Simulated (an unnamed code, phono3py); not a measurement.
# Scattering channels in BAs (F-43m), one at a time

Aim: with force constants in hand, see how mesh, solver, isotopes and boundaries change the conductivity of BAs.

Experimental results on record:
- thermal conductivity 1160 W/m/K near room temperature (given in “Boron isotope effect on the thermal conductivity of boron arsenide single crystals”, 2019, arxiv:1910.02152)
- thermal conductivity 1000 W/m/K near room temperature (given in “Thermal expansion coefficient and lattice anharmonicity of cubic boron arsenide”, 2019, arxiv:1903.01668)

Method: DFT LDA, scalar-relativistic, plane waves, PAW; PAW set soft_1; phono3py on the unnamed code's force constants, in phono3py 4.10.0.

## Step 1: The starting structure

Symmetry: F-43m, No. 216, cubic system. Conventional cell: a = 4.732 Å, b = 4.732 Å, c = 4.732 Å, α = 90.00°, β = 90.00°, γ = 90.00°. Nearest to B lie 4 As at 2.05 Å. Nearest to As lie 4 B at 2.05 Å. Farther neighbours are not listed.

Structure file:

```cif
data_structure
_symmetry_space_group_name_H-M 'P 1'
_symmetry_Int_Tables_number 1
_cell_length_a 3.3458
_cell_length_b 3.3458
_cell_length_c 3.3458
_cell_angle_alpha 60.000
_cell_angle_beta 60.000
_cell_angle_gamma 60.000
_cell_volume 26.48
loop_
_atom_site_label
_atom_site_type_symbol
_atom_site_fract_x
_atom_site_fract_y
_atom_site_fract_z
_atom_site_occupancy
B1 B 0.00000 0.00000 0.00000 1
As2 As 0.25000 0.25000 0.25000 1
```

## Step 2: Relaxation-time solution

The base run: each mode relaxes on its own with natural isotopes, and rates are split into normal and umklapp parts.

phono3py.yaml

```yaml
phono3py:
  version: "4.10.0"
  frequency_unit_conversion_factor: 15.633302
  symmetry_tolerance: 1.00000e-05

physical_unit:
  atomic_mass: "AMU"
  length: "angstrom"

space_group:
  type: "F-43m"
  number: 216
  Hall_symbol: "F -4 2 3"

primitive_matrix:
- [  1.000000000000000,  0.000000000000000,  0.000000000000000 ]
- [  0.000000000000000,  1.000000000000000,  0.000000000000000 ]
- [  0.000000000000000,  0.000000000000000,  1.000000000000000 ]

supercell_matrix:
- [   3,   0,   0 ]
- [   0,   3,   0 ]
- [   0,   0,   3 ]

# [primitive_cell block left out]
unit_cell:
  lattice:
  - [     0.000000000000000,     2.365830943600000,     2.365830943600000 ] # a
  - [     2.365830943600000,     0.000000000000000,     2.365830943600000 ] # b
  - [     2.365830943600000,     2.365830943600000,     0.000000000000000 ] # c
  points:
  - symbol: B # 1
    coordinates: [  0.000000000000000,  0.000000000000000,  0.000000000000000 ]
    mass: 10.810000
    reduced_to: 1
  - symbol: As # 2
    coordinates: [  0.250000000000000,  0.250000000000000,  0.250000000000000 ]
    mass: 74.921595
    reduced_to: 2

# [supercell block left out]
phonon_supercell_matrix:
- [   6,   0,   0 ]
- [   0,   6,   0 ]
- [   0,   0,   6 ]

# [phonon_primitive_cell block left out]
# [phonon_supercell block left out]
nac:
  born_effective_charge:
  - # 1 (B)
    - [ -0.539001234140878,  0.000000000000000,  0.000000000000000 ]
    - [  0.000000000000000, -0.539001234140878,  0.000000000000000 ]
    - [  0.000000000000000,  0.000000000000000, -0.539001234140878 ]
  - # 2 (As)
    - [  0.539001234140878,  0.000000000000000,  0.000000000000000 ]
    - [  0.000000000000000,  0.539001234140878,  0.000000000000000 ]
    - [  0.000000000000000,  0.000000000000000,  0.539001234140878 ]
  dielectric_constant:
    - [  9.658274412103038,  0.000000000000000,  0.000000000000000 ]
    - [  0.000000000000000,  9.658274412103037,  0.000000000000000 ]
    - [  0.000000000000000,  0.000000000000000,  9.658274412103033 ]
  unit_conversion_factor: 14.399645
```

Run with:

```console
phono3py phono3py.yaml --mesh 23 23 23 --br --isotope --nu --ts 100 150 200 300 400 500 600 800
```

The log of the run:

```text
Rust backend (phonors) using rayon (8 threads).
Running in phono3py.load mode.
Spglib version 2.8.0
----------------------------- General settings -----------------------------
Run mode: conductivity-RTA
HDF5 data compression filter: gzip
Crystal structure was read from "phono3py.yaml".
Supercell (dim): [3 3 3]
Phonon supercell (dim-fc2): [6 6 6]
Primitive matrix:
  [1. 0. 0.]
  [0. 1. 0.]
  [0. 0. 1.]
Spacegroup: F-43m (216)
Use -v option to watch primitive cell, unit cell, and supercell structures.
NAC parameters were read from "phono3py.yaml".
fc3 was read from "fc3.hdf5".
fc2 was read from "fc2.hdf5".
----------------------------- Force constants ------------------------------
Max drift of fc3: 0.00000000 (zzz) 0.00000000 (zzz) 0.00000000 (zzz)
Max drift of fc2: 0.00000000 (yy) 0.00000000 (yy)
--------------------------- Calculation settings ---------------------------
Non-analytical term correction (NAC): True
NAC unit conversion factor:  14.39964
BZ integration: Tetrahedron-method
Temperature:  100.0  150.0  200.0  300.0  400.0 ... 800.0
Cutoff frequency: 0.01
Mesh sampling: [ 23 23 23 ]
Generating grid system ... [ 23 23 23 ]
fc3-r2q-transformation over three atoms: True
--------------------------- Phonon calculations ----------------------------
Use NAC by Gonze et al. (no real space sum in current implementation)
  PRB 50, 13035(R) (1994), PRB 55, 10355 (1997)
  G-cutoff distance: 1.39, Number of G-points: 307, Lambda: 0.45
Running harmonic phonon calculations...
-------------------- Lattice thermal conductivity (RTA) --------------------
Running heat capacity calculations...
Running velocity calculations...
Running isotope scattering calculations with tetrahedron method...
======================= Grid point 0 (1/364) =======================
q-point: ( 0.00  0.00  0.00)
Boundary mean free path (millimeter): 1000.000
Mass variance parameters: 1.35e-03 0.00e+00
Number of triplets: 364
Frequency     group velocity (x, y, z)     |gv|
   0.000   (   0.000    0.000    0.000)    0.000
   0.000   (   0.000    0.000    0.000)    0.000
   0.000   (   0.000    0.000    0.000)    0.000
  21.045   (  -0.000    0.000   -0.000)    0.000
  21.045   (   0.000   -0.000   -0.000)    0.000
  21.045   (  -0.000    0.000    0.000)    0.000
======================= Grid point 1 (2/364) =======================
q-point: ( 0.04  0.00  0.00)
Boundary mean free path (millimeter): 1000.000
Mass variance parameters: 1.35e-03 0.00e+00
Number of triplets: 1156
Frequency     group velocity (x, y, z)     |gv|
   0.739   ( -26.401   26.401   26.401)   45.728
   0.739   ( -26.401   26.401   26.401)   45.728
   1.287   ( -46.447   46.447   46.447)   80.448
  21.019   (   1.859   -1.859   -1.859)    3.220
  21.019   (   1.859   -1.859   -1.859)    3.220
  21.184   (  -0.865    0.865    0.865)    1.499
[361 grid points left out]
======================= Grid point 2943 (364/364) =======================
q-point: (-0.26  0.48  0.22)
Boundary mean free path (millimeter): 1000.000
Mass variance parameters: 1.35e-03 0.00e+00
Number of triplets: 3180
Frequency     group velocity (x, y, z)     |gv|
   6.748   (   8.710    3.247   -0.000)    9.296
   7.751   (  -2.887   17.730   -0.000)   17.964
   8.039   (   0.968  -18.646    0.000)   18.671
  18.899   (  -2.221   -1.107    0.000)    2.482
  19.259   (  -1.282    0.090    0.000)    1.285
  21.549   (   0.540   -0.958    0.000)    1.100
=================== End of collection of collisions ===================
----------- Thermal conductivity (W/m-k) with tetrahedron method -----------
#  T(K)        xx         yy         zz         yz         xz         xy
  100.0    2836.500   2836.500   2836.500     -0.000      0.000      0.000
  150.0    2346.262   2346.262   2346.262     -0.000      0.000      0.000
  200.0    1974.119   1974.119   1974.119     -0.000      0.000      0.000
  300.0    1474.888   1474.888   1474.888     -0.000      0.000      0.000
  400.0    1170.070   1170.070   1170.070     -0.000      0.000      0.000
  500.0     967.821    967.821    967.821     -0.000      0.000      0.000
  600.0     824.553    824.553    824.553     -0.000      0.000      0.000
  800.0     635.675    635.675    635.675     -0.000      0.000      0.000

Thermal conductivity related properties were written into
"kappa-m232323.hdf5".
Summary of calculation was written in "phono3py.yaml".
```

Wall time 78 s (8 threads of Arm Neoverse V1, shared host); peak memory 0.31 GiB; 9.5 min of CPU time.

This step gave:

| Property | Result |
| --- | --- |
| κ at 300 K | 1475 W/m/K |
| κ xx, yy, zz at 300 K | 1475, 1475, 1475 W/m/K |
| normal share of three-phonon scattering at 300 K | 0.827 |

W/m/K. Kappa, by row:

```
T (K)     xx     yy     zz  yz  xz  xy
  100   2836   2836   2836   0   0   0
  150   2346   2346   2346   0   0   0
  200   1974   1974   1974   0   0   0
  300   1475   1475   1475   0   0   0
  400   1170   1170   1170   0   0   0
  500  967.8  967.8  967.8   0   0   0
  600  824.6  824.6  824.6   0   0   0
  800  635.7  635.7  635.7   0   0   0
```

The lattice thermal conductivity, xx by temperature:

```csv
temperature (K),"lattice thermal conductivity, xx (W/m/K)"
100,2836
150,2346
200,1974
300,1475
400,1170
500,968
600,825
800,636
```

Table of mean scattering rate at 300 K by frequency:

| frequency (THz) | normal (1/ps) | umklapp (1/ps) |
| --- | --- | --- |
| 0.46 | 2.6e-4 | 1.4e-5 |
| 1.39 | 0.00198 | 1.6e-4 |
| 2.32 | 0.00689 | 0.00151 |
| 3.24 | 0.00496 | 7.5e-4 |
| 4.17 | 0.00333 | 8.0e-4 |
| 5.10 | 0.00193 | 4.2e-4 |
| 6.02 | 0.00137 | 2.6e-4 |
| 6.95 | 0.00196 | 1.2e-4 |
| 7.88 | 0.00667 | 4.9e-4 |
| 8.80 | 0.00852 | 0.00271 |
| 9.73 | 0.0139 | 0.00787 |
| 10.65 | - | - |
| 11.58 | - | - |
| 12.51 | - | - |
| 13.43 | - | - |
| 14.36 | - | - |
| 15.29 | - | - |
| 16.21 | - | - |
| 17.14 | - | - |
| 18.07 | - | - |
| 18.99 | 0.022 | 0.0105 |
| 19.92 | 0.011 | 0.00111 |
| 20.85 | 0.0022 | 0 |
| 21.77 | 0.0431 | 0.0141 |

The base value at 300 K is 1475 W/(m K).

The lattice thermal conductivity, xx is 1475 W/m/K at 300 K, going as T^-0.8 above 200 K.

## Step 3: Two programs, one set of constants

This step: DFT LDA, scalar-relativistic, plane waves, PAW; PAW set soft_1 (unnamed code).

The unnamed code's figure includes its coherence part. Comparison, by row:

```csv
T (K),unnamed-code RTA (W/m/K),phono3py RTA (W/m/K),difference (%)
100,2846,2836,-0.35
150,2351,2346,-0.21
200,1977,1974,-0.15
300,1477,1475,-0.14
400,1172,1170,-0.17
500,969,967.8,-0.12
600,825.5,824.6,-0.11
800,636.4,635.7,-0.11
```

## Step 4: Without isotopes, third order supercell 3×3×3, supercell 6×6×6

Leaving out the isotope term shows how much the natural mass disorder scatters.

This step: DFT LDA, scalar-relativistic, plane waves, PAW; PAW set soft_1; phono3py on the unnamed code's force constants (phono3py 4.10.0).

phono3py.yaml is that of step 2.

Run with:

```console
phono3py phono3py.yaml --mesh 23 23 23 --br --ts 100 150 200 300 400 500 600 800
```

The log of the run:

```text
[banner, memory and clock lines left out]
Rust backend (phonors) using rayon (8 threads).
Running in phono3py.load mode.
Spglib version 2.8.0
----------------------------- General settings -----------------------------
Run mode: conductivity-RTA
HDF5 data compression filter: gzip
Crystal structure was read from "phono3py.yaml".
Supercell (dim): [3 3 3]
Phonon supercell (dim-fc2): [6 6 6]
Primitive matrix:
  [1. 0. 0.]
  [0. 1. 0.]
  [0. 0. 1.]
Spacegroup: F-43m (216)
Use -v option to watch primitive cell, unit cell, and supercell structures.
NAC parameters were read from "phono3py.yaml".
fc3 was read from "fc3.hdf5".
fc2 was read from "fc2.hdf5".
----------------------------- Force constants ------------------------------
Max drift of fc3: 0.00000000 (zzz) 0.00000000 (zzz) 0.00000000 (zzz)
Max drift of fc2: 0.00000000 (yy) 0.00000000 (yy)
--------------------------- Calculation settings ---------------------------
Non-analytical term correction (NAC): True
NAC unit conversion factor:  14.39964
BZ integration: Tetrahedron-method
Temperature:  100.0  150.0  200.0  300.0  400.0 ... 800.0
Cutoff frequency: 0.01
Mesh sampling: [ 23 23 23 ]
Generating grid system ... [ 23 23 23 ]
fc3-r2q-transformation over three atoms: True
--------------------------- Phonon calculations ----------------------------
  PRB 50, 13035(R) (1994), PRB 55, 10355 (1997)
  G-cutoff distance: 1.39, Number of G-points: 307, Lambda: 0.45
Running harmonic phonon calculations...
-------------------- Lattice thermal conductivity (RTA) --------------------
Running heat capacity calculations...
Running velocity calculations...
======================= Grid point 0 (1/364) =======================
q-point: ( 0.00  0.00  0.00)
Boundary mean free path (millimeter): 1000.000
Number of triplets: 364
Frequency     group velocity (x, y, z)     |gv|
   0.000   (   0.000    0.000    0.000)    0.000
   0.000   (   0.000    0.000    0.000)    0.000
   0.000   (   0.000    0.000    0.000)    0.000
  21.045   (  -0.000    0.000   -0.000)    0.000
  21.045   (   0.000   -0.000   -0.000)    0.000
  21.045   (  -0.000    0.000    0.000)    0.000
======================= Grid point 1 (2/364) =======================
q-point: ( 0.04  0.00  0.00)
Boundary mean free path (millimeter): 1000.000
Number of triplets: 1156
Frequency     group velocity (x, y, z)     |gv|
   0.739   ( -26.401   26.401   26.401)   45.728
   0.739   ( -26.401   26.401   26.401)   45.728
   1.287   ( -46.447   46.447   46.447)   80.448
  21.019   (   1.859   -1.859   -1.859)    3.220
  21.019   (   1.859   -1.859   -1.859)    3.220
  21.184   (  -0.865    0.865    0.865)    1.499
[361 grid points left out]
======================= Grid point 2943 (364/364) =======================
q-point: (-0.26  0.48  0.22)
Boundary mean free path (millimeter): 1000.000
Number of triplets: 3180
Frequency     group velocity (x, y, z)     |gv|
   6.748   (   8.710    3.247   -0.000)    9.296
   7.751   (  -2.887   17.730   -0.000)   17.964
   8.039   (   0.968  -18.646    0.000)   18.671
  18.899   (  -2.221   -1.107    0.000)    2.482
  19.259   (  -1.282    0.090    0.000)    1.285
  21.549   (   0.540   -0.958    0.000)    1.100
=================== End of collection of collisions ===================
----------- Thermal conductivity (W/m-k) with tetrahedron method -----------
#  T(K)        xx         yy         zz         yz         xz         xy
  100.0    4501.605   4501.605   4501.605     -0.000      0.000      0.000
  150.0    3318.406   3318.406   3318.406     -0.000      0.000      0.000
  200.0    2616.314   2616.314   2616.314     -0.000      0.000      0.000
  300.0    1830.166   1830.166   1830.166     -0.000      0.000      0.000
  400.0    1403.490   1403.490   1403.490     -0.000      0.000      0.000
  500.0    1136.206   1136.206   1136.206     -0.000      0.000      0.000
  600.0     953.470    953.470    953.470     -0.000      0.000      0.000
  800.0     720.389    720.389    720.389     -0.000      0.000      0.000

Thermal conductivity related properties were written into
"kappa-m232323.hdf5".
Summary of calculation was written in "phono3py.yaml".
```

Wall time 71 s (8 threads); peak memory 0.31 GiB.

This step gave:

```yaml
kappa_at_300_k: 1830 W/m/K
kappa_xx_yy_zz_at_300_k: 1830, 1830, 1830 W/m/K
```

W/m/K. Kappa, by row:

```
T (K)     xx     yy     zz  yz  xz  xy
  100   4502   4502   4502   0   0   0
  150   3318   3318   3318   0   0   0
  200   2616   2616   2616   0   0   0
  300   1830   1830   1830   0   0   0
  400   1403   1403   1403   0   0   0
  500   1136   1136   1136   0   0   0
  600  953.5  953.5  953.5   0   0   0
  800  720.4  720.4  720.4   0   0   0
```

κ at 300 K goes from 1475 in the base run to 1830 W/(m K).

## Step 5: Another q-mesh, third order supercell 3×3×3, supercell 6×6×6

The q-mesh of the transport sums changes, with the same scattering terms.

phono3py.yaml is that of step 4.

Run with:

```console
phono3py phono3py.yaml --mesh 5 5 5 --br --isotope --ts 100 300 600
```

The log of the run:

```text
[banner, memory and clock lines left out]
Rust backend (phonors) using rayon (8 threads).
Running in phono3py.load mode.
Spglib version 2.8.0
----------------------------- General settings -----------------------------
Run mode: conductivity-RTA
HDF5 data compression filter: gzip
Crystal structure was read from "phono3py.yaml".
Supercell (dim): [3 3 3]
Phonon supercell (dim-fc2): [6 6 6]
Primitive matrix:
  [1. 0. 0.]
  [0. 1. 0.]
  [0. 0. 1.]
Spacegroup: F-43m (216)
Use -v option to watch primitive cell, unit cell, and supercell structures.
NAC parameters were read from "phono3py.yaml".
fc3 was read from "fc3.hdf5".
fc2 was read from "fc2.hdf5".
----------------------------- Force constants ------------------------------
Max drift of fc3: 0.00000000 (zzz) 0.00000000 (zzz) 0.00000000 (zzz)
Max drift of fc2: 0.00000000 (yy) 0.00000000 (yy)
--------------------------- Calculation settings ---------------------------
Non-analytical term correction (NAC): True
NAC unit conversion factor:  14.39964
BZ integration: Tetrahedron-method
Temperature:  100.0  300.0  600.0
Cutoff frequency: 0.01
Mesh sampling: [ 5 5 5 ]
Generating grid system ... [ 5 5 5 ]
fc3-r2q-transformation over three atoms: True
--------------------------- Phonon calculations ----------------------------
  PRB 50, 13035(R) (1994), PRB 55, 10355 (1997)
  G-cutoff distance: 1.39, Number of G-points: 307, Lambda: 0.45
Running harmonic phonon calculations...
-------------------- Lattice thermal conductivity (RTA) --------------------
Running heat capacity calculations...
Running velocity calculations...
Running isotope scattering calculations with tetrahedron method...
======================= Grid point 0 (1/10) =======================
q-point: ( 0.00  0.00  0.00)
Boundary mean free path (millimeter): 1000.000
Mass variance parameters: 1.35e-03 0.00e+00
Number of triplets: 10
Frequency     group velocity (x, y, z)     |gv|
   0.000   (   0.000    0.000    0.000)    0.000
   0.000   (   0.000    0.000    0.000)    0.000
   0.000   (   0.000    0.000    0.000)    0.000
  21.045   (  -0.000    0.000   -0.000)    0.000
  21.045   (   0.000   -0.000   -0.000)    0.000
  21.045   (  -0.000    0.000    0.000)    0.000
======================= Grid point 1 (2/10) =======================
q-point: ( 0.20  0.00  0.00)
Boundary mean free path (millimeter): 1000.000
Mass variance parameters: 1.35e-03 0.00e+00
Number of triplets: 19
Frequency     group velocity (x, y, z)     |gv|
   2.925   ( -16.014   16.014   16.014)   27.738
   2.925   ( -16.014   16.014   16.014)   27.738
   5.570   ( -37.872   37.872   37.872)   65.597
  20.655   (   4.022   -4.022   -4.022)    6.966
  20.655   (   4.022   -4.022   -4.022)    6.966
  21.291   (  -0.700    0.700    0.700)    1.212
[7 grid points left out]
======================= Grid point 40 (10/10) =======================
q-point: ( 0.60  0.40  0.20)
Boundary mean free path (millimeter): 1000.000
Mass variance parameters: 1.35e-03 0.00e+00
Number of triplets: 39
Frequency     group velocity (x, y, z)     |gv|
   6.305   (  -0.000    0.463   18.164)   18.170
   7.151   (  -0.000   25.786    8.454)   27.136
   8.279   (   0.000  -12.635    6.943)   14.417
  19.123   (  -0.000   -2.879   -8.179)    8.671
  19.370   (   0.000    0.193   -5.435)    5.438
  21.527   (   0.000   -3.874    2.653)    4.696
=================== End of collection of collisions ===================
----------- Thermal conductivity (W/m-k) with tetrahedron method -----------
#  T(K)        xx         yy         zz         yz         xz         xy
  100.0    2409.039   2409.039   2409.039     -0.000     -0.000      0.000
  300.0    2263.893   2263.893   2263.893     -0.000     -0.000      0.000
  600.0    1521.966   1521.966   1521.966     -0.000     -0.000      0.000

Thermal conductivity related properties were written into
"kappa-m555.hdf5".
Summary of calculation was written in "phono3py.yaml".
```

Elapsed: 2 s, on 8 threads; peak memory 0.31 GiB.

This step gave:

```
κ at 300 K            : 2264 W/m/K
κ xx, yy, zz at 300 K : 2264, 2264, 2264 W/m/K
```

W/m/K. Kappa, by row:

```
T (K)    xx    yy    zz  yz  xz  xy
  100  2409  2409  2409   0   0   0
  300  2264  2264  2264   0   0   0
  600  1522  1522  1522   0   0   0
```

This mesh is too coarse for the transport sums: κ at 300 K comes out at 2264 against 1475 W/(m K) in the base run.

(Part 1 of 5 ends here.)

[Logs are printed without paths, hosts, clocks, repeated set-up lines and the standing remarks that a program may print on its own settings, such as how far it seeks lower states.]

[Hosts, paths, dates, database ids (printed as entryN), source tags and the programs' standing remarks are cut or masked in the printed files.]

[A step with changed settings may run another functional than the one named; its input shows which.]

[Pressures of single members of a volume series are the stress at the run's cutoff; with an incomplete basis they can lie off −dE/dV of the same runs, and they are not shown converged.]
